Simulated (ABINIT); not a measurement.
# Quasiparticle gap of AgBr (Bromargyrite) in ABINIT

Aim: the G0W0 gap of AgBr (Bromargyrite) on PBE, step by step.

Method: PBE and many-body steps on it, plane waves, in ABINIT 10.8.3.

**1. Starting point**

Symmetry: Fm-3m, No. 225, cubic system. The conventional cell has a = 5.774 Å, b = 5.774 Å, c = 5.774 Å, α = 90.00°, β = 90.00°, γ = 90.00°. Ag has 6 Br at 2.89 Å nearest. Nearest to Br lie 6 Ag at 2.89 Å. Farther neighbours and most contacts between anions are not listed.

Coordinates:

```cif
data_structure
_symmetry_space_group_name_H-M 'P 1'
_symmetry_Int_Tables_number 1
_cell_length_a 4.0832
_cell_length_b 4.0832
_cell_length_c 4.0832
_cell_angle_alpha 60.000
_cell_angle_beta 60.000
_cell_angle_gamma 60.000
_cell_volume 48.14
loop_
_atom_site_label
_atom_site_type_symbol
_atom_site_fract_x
_atom_site_fract_y
_atom_site_fract_z
_atom_site_occupancy
Ag1 Ag 0.00000 0.00000 0.00000 1
Br2 Br 0.50000 0.50000 0.50000 1
```

The cell and positions come from the Crystallography Open Database and are kept as given unless a step says otherwise.

**2. Ground state**

This step: ABINIT 10.8.3; DFT, PBE, plane waves, norm-conserving pseudopotentials.

The ground-state density comes first.

run.abi reads:

```
acell 3*1.0 Angstrom
rprim 
  0.000000000000 2.887250000000 2.887250000000
  2.887250000000 0.000000000000 2.887250000000
  2.887250000000 2.887250000000 0.000000000000
ntypat 2
znucl 47 35
natom 2
typat 1 2
xred 
  0.000000000000 0.000000000000 0.000000000000
  0.500000000000 0.500000000000 0.500000000000
pp_dirpath "pseudos"
pseudos "Ag.upf, Br.upf"
ecut 37
ngkpt 6 6 6
nshiftk 1
shiftk 0 0 0
kptopt 1
chksymbreak 0
nband 18
occopt 1
tolvrs 1e-10
nstep 60
prtwf 0
optforces 0
optstress 0
indata_prefix "in"
outdata_prefix "out"
tmpdata_prefix "tmp"
```

Run with:

```sh
$ OMP_NUM_THREADS=1 mpirun -n 8 abinit run.abi > log
```

Numbers of over 12 decimals in the logs are rounded to 6 here.

Output:

```text
.Version 10.8.3 of ABINIT. v10.8.2 released Aug 2026.

 Symmetries : space group Fm -3 m (#225); Bravais cF (face-center cubic)
================================================================================
 Values of the parameters that define the memory need of the present run
     intxc =       0    ionmov =       0      iscf =       7    lmnmax =       6
     lnmax =       6     mgfft =      45  mpssoang =       3    mqgrid =    3001
     natom =       2  nloc_mem =       1    nspden =       1   nspinor =       1
    nsppol =       1      nsym =      48    n1xccc =    2501    ntypat =       2
    occopt =       1   xclevel =       2
-    mband =          18        mffmem =           1         mkmem =           2
       mpw =        3515          nfft =       91125          nkpt =          16
================================================================================
  Rough estimation (10% accuracy) of disk space for files :
================================================================================

--------------------------------------------------------------------------------
------------- Echo of variables that govern the present computation ------------
--------------------------------------------------------------------------------
 -outvars: echo values of preprocessed input variables --------
            acell      1.8897261259E+00  1.8897261259E+00  1.8897261259E+00 Bohr

      chksymbreak           0
             ecut      3.70000000E+01 Hartree
-          fftalg         312

              ixc     -101130
              kpt      0.00000000E+00  0.00000000E+00  0.00000000E+00
                       1.66666667E-01  0.00000000E+00  0.00000000E+00
                       3.33333333E-01  0.00000000E+00  0.00000000E+00
                       5.00000000E-01  0.00000000E+00  0.00000000E+00
                       1.66666667E-01  1.66666667E-01  0.00000000E+00
                       3.33333333E-01  1.66666667E-01  0.00000000E+00
                       5.00000000E-01  1.66666667E-01  0.00000000E+00
                      -3.33333333E-01  1.66666667E-01  0.00000000E+00
                      -1.66666667E-01  1.66666667E-01  0.00000000E+00
   [... 5 further rows ...]
                      -3.33333333E-01  3.33333333E-01  1.66666667E-01
                      -3.33333333E-01  5.00000000E-01  1.66666667E-01
         kptrlatt        6    0    0      0    6    0      0    0    6
          kptrlen      4.62966435E+01
P           mkmem           2
            natom           2
            nband          18
            ngfft          45      45      45
             nkpt          16
            nstep          60
             nsym          48
           ntypat           2
              occ      2.000000  2.000000  2.000000  2.000000  2.000000  2.000000
                       2.000000  2.000000  2.000000  2.000000  2.000000  2.000000
                       2.000000  0.000000  0.000000  0.000000  0.000000  0.000000
        optforces           0
        optstress           0
            prtwf           0
            rprim      0.0000000000E+00  2.8872500000E+00  2.8872500000E+00
[...]
spgroup         225

           tolvrs      1.00000000E-10

             xred      0.0000000000E+00  0.0000000000E+00  0.0000000000E+00
[...]
znucl       47.00000   35.00000

================================================================================

 chkinp: Checking input parameters for consistency.

================================================================================
== DATASET  1 ==================================================================
-   mpi_nproc: 8, omp_nthreads: 1 (-1 if OMP is not activated)

--- !DatasetInfo
iteration_state: {dtset: 1, }
dimensions: {natom: 2, nkpt: 16, mband: 18, nsppol: 1, nspinor: 1, nspden: 1, mpw: 3515, }
cutoff_energies: {ecut:  37.0, pawecutdg:  -1.0, }
electrons: {nelect:   2.60000000E+01, charge:   0.00000000E+00, occopt:   1.00000000E+00, tsmear:   1.00000000E-02, }

 Real(R)+Recip(G) space primitive vectors, cartesian coordinates (Bohr,Bohr^-1):
 R(1)=  0.0000000  5.4561118  5.4561118  G(1)= -0.0916404  0.0916404  0.0916404
 R(2)=  5.4561118  0.0000000  5.4561118  G(2)=  0.0916404 -0.0916404  0.0916404
 R(3)=  5.4561118  5.4561118  0.0000000  G(3)=  0.0916404  0.0916404 -0.0916404
 Unit cell volume ucvol=  3.2484768E+02 bohr^3
 Angles (23,13,12)=  6.00000000E+01  6.00000000E+01  6.00000000E+01 degrees

 getcut: wavevector=  0.0000  0.0000  0.0000  ngfft=  45  45  45
         ecut(hartree)=     37.000   => boxcut(ratio)=   2.08252

--- Pseudopotential description ------------------------------------------------
- Ag Generated using ONCVPSP code by D. R. Hamann
- 47.00000  19.00000  171031                  znucl, zion, pspdat
12 -101130 2 -1 1538                          pspcod,pspxc,lmax,lloc,mmax
     nproj     2     2     2
  pspatm : epsatm=   27.55768671
         --- l  ekb(1:nproj) -->
[...]
pspatm: atomic psp has been read  and splines computed

- Br Generated using ONCVPSP code by D. R. Hamann
- 35.00000   7.00000  171031                  znucl, zion, pspdat
12 -101130 2 -1 1098                          pspcod,pspxc,lmax,lloc,mmax
     nproj     2     2     2
  pspatm : epsatm=   11.64859065
         --- l  ekb(1:nproj) -->
[...]
2    2.589748    0.385882
 pspatm: atomic psp has been read  and splines computed

   1.01936321E+03                                ecore*ucvol(ha*bohr**3)
--------------------------------------------------------------------------------

_setup2: Arith. and geom. avg. npw (full set) are    3492.727    3492.710

================================================================================

--- !BeginCycle
iteration_state: {dtset: 1, }
solver: {iscf: 7, nstep: 60, nline: 4, wfoptalg: 0, }
tolerances: {tolvrs: 1.00E-10, }

     iter   Etot(hartree)      deltaE(h)  residm     vres2
 ETOT  1  -170.55367081920    -1.706E+02 2.277E-01 8.928E+01
 ETOT  2  -170.77179972359    -2.181E-01 5.234E-02 2.577E+01
 ETOT  3  -170.77456752245    -2.768E-03 9.878E-03 8.805E-01
 ETOT  4  -170.77474853044    -1.810E-04 2.697E-04 1.035E-01
 ETOT  5  -170.77475412196    -5.592E-06 2.135E-04 3.543E-03
 ETOT  6  -170.77475429011    -1.681E-07 1.401E-04 5.676E-04
 ETOT  7  -170.77475433908    -4.897E-08 1.123E-04 8.952E-07
 ETOT  8  -170.77475433915    -7.617E-11 6.452E-05 1.690E-08
 ETOT  9  -170.77475433914     1.262E-11 5.126E-05 9.343E-11

 At SCF step    9       vres2   =  9.34E-11 < tolvrs=  1.00E-10 =>converged.

--- !ResultsGS
iteration_state: {dtset: 1, }
comment   : Summary of ground state results
lattice_vectors:
- [  0.0000000,   5.4561118,   5.4561118, ]
- [  5.4561118,   0.0000000,   5.4561118, ]
- [  5.4561118,   5.4561118,   0.0000000, ]
lattice_lengths: [   7.71611,    7.71611,    7.71611, ]
lattice_angles: [ 60.000,  60.000,  60.000, ] # degrees, (23, 13, 12)
lattice_volume:   3.2484768E+02
convergence: {deltae:  1.262E-11, res2:  9.343E-11, residm:  5.126E-05, diffor:  0.000E+00, }
etotal    :  -1.70774754E+02
entropy   :   0.00000000E+00
fermie    :   1.71325998E-01
cartesian_stress_tensor: null
pressure_GPa: null
xred      :
- [  0.0000E+00,   0.0000E+00,   0.0000E+00, Ag]
- [  5.0000E-01,   5.0000E-01,   5.0000E-01, Br]
cartesian_forces: null
force_length_stats: {min: null, max: null, mean: null, }

 Integrated electronic density in atomic spheres:
 ------------------------------------------------
 Atom  Sphere_radius  Integrated_density
    1        2.00000         16.40320830
    2        2.00000          4.19234767
================================================================================

 ----iterations are completed or convergence reached----

 Mean square residual over all n,k,spin=   17.826E-08; max=  51.263E-06
 reduced coordinates (array xred) for    2 atoms
       0.000000000000      0.000000000000      0.000000000000
       0.500000000000      0.500000000000      0.500000000000
 rms dE/dt=  0.0000E+00; max dE/dt=  0.0000E+00; dE/dt below (all hartree)
    1       0.000000000000      0.000000000000      0.000000000000
    2       0.000000000000      0.000000000000      0.000000000000

 cartesian coordinates (angstrom) at end:
    1      0.000000     0.000000     0.000000
    2      2.887250     2.887250     2.887250
 length scales=  1.889726125908  1.889726125908  1.889726125908 bohr
              =  1.000000000000  1.000000000000  1.000000000000 angstroms
 prteigrs : about to open file out_EIG
 Fermi (or HOMO) energy (hartree) =   0.17133   Average Vxc (hartree)=  -0.36970
 Eigenvalues (hartree) for nkpt=  16  k points:
 kpt#   1, nband= 18, wtk=  0.00463, kpt=  0.0000  0.0000  0.0000 (reduced coord)
  -3.13926   -1.79869   -1.79869   -1.79869   -0.37877    0.07132    0.07132    0.07132
   0.07133    0.07133    0.10269    0.10269    0.10269    0.19618    0.53633    0.53633
   0.53633    0.58355
 prteigrs : prtvol=0 or 1, do not print more k-points.

--- !EnergyTerms
iteration_state     : {dtset: 1, }
comment             : Components of total free energy in Hartree
kinetic             :  5.76890731150913E+01
hartree             :  5.25853306808621E+01
xc                  : -2.83645811271827E+01
Ewald energy        : -9.94143125350049E+01
psp_core            :  3.13797289705744E+00
local_psp           : -1.56571385305270E+02
non_local_psp       :  1.63147935305957E-01
total_energy        : -1.70774754339141E+02
total_energy_eV     : -4.64701780138489E+03
band_energy         : -1.66197525756750E+01

== END DATASET(S) ==============================================================
================================================================================

 -outvars: echo values of variables after computation  --------
           etotal     -1.7077475434E+02
            nband          18
             nkpt          16
          spgroup         225
 [... the other variables as echoed above ...]

 Calculation completed.
```

Run time: 6.4 s. Hardware: 8 MPI ranks of Arm Neoverse V2, shared host; peak memory 0.66 GiB.

This step gave:

```yaml
total_energy: -4647.0178 eV
gap: 0.6762 eV
k_of_the_valence_top: 0.5, 0, 0
k_of_the_conduction_bottom: 0, 0, 0
least_direct_gap: 2.544 eV
```

The gap is indirect, with the least direct gap 1.87 eV higher.

(Continued in part 2 of 3.)

[Paths, hosts, dates, memory and timing lines, banners, echoed tables and standing remarks are left out of the program output.]

[Logs are printed without paths, hosts, clocks, repeated set-up lines and the standing remarks that a program may print on its own settings, such as how far it seeks lower states.]

[Runs of the session that timed out or met a known fault of the program may be left out.]

[Hosts, paths, dates, database ids (printed as entryN), source tags and the programs' standing remarks are cut or masked in the printed files.]

[G0W0 gaps are taken among the corrected bands and points alone; a level outside them can change the order at an edge.]

[Where the unnamed code stands beside ABINIT at settings called matched, ABINIT's density can come from a denser mesh and the files from another edition; pairs whose starting gaps differed by over 0.03 eV were left out, so agreement reads better than it is.]
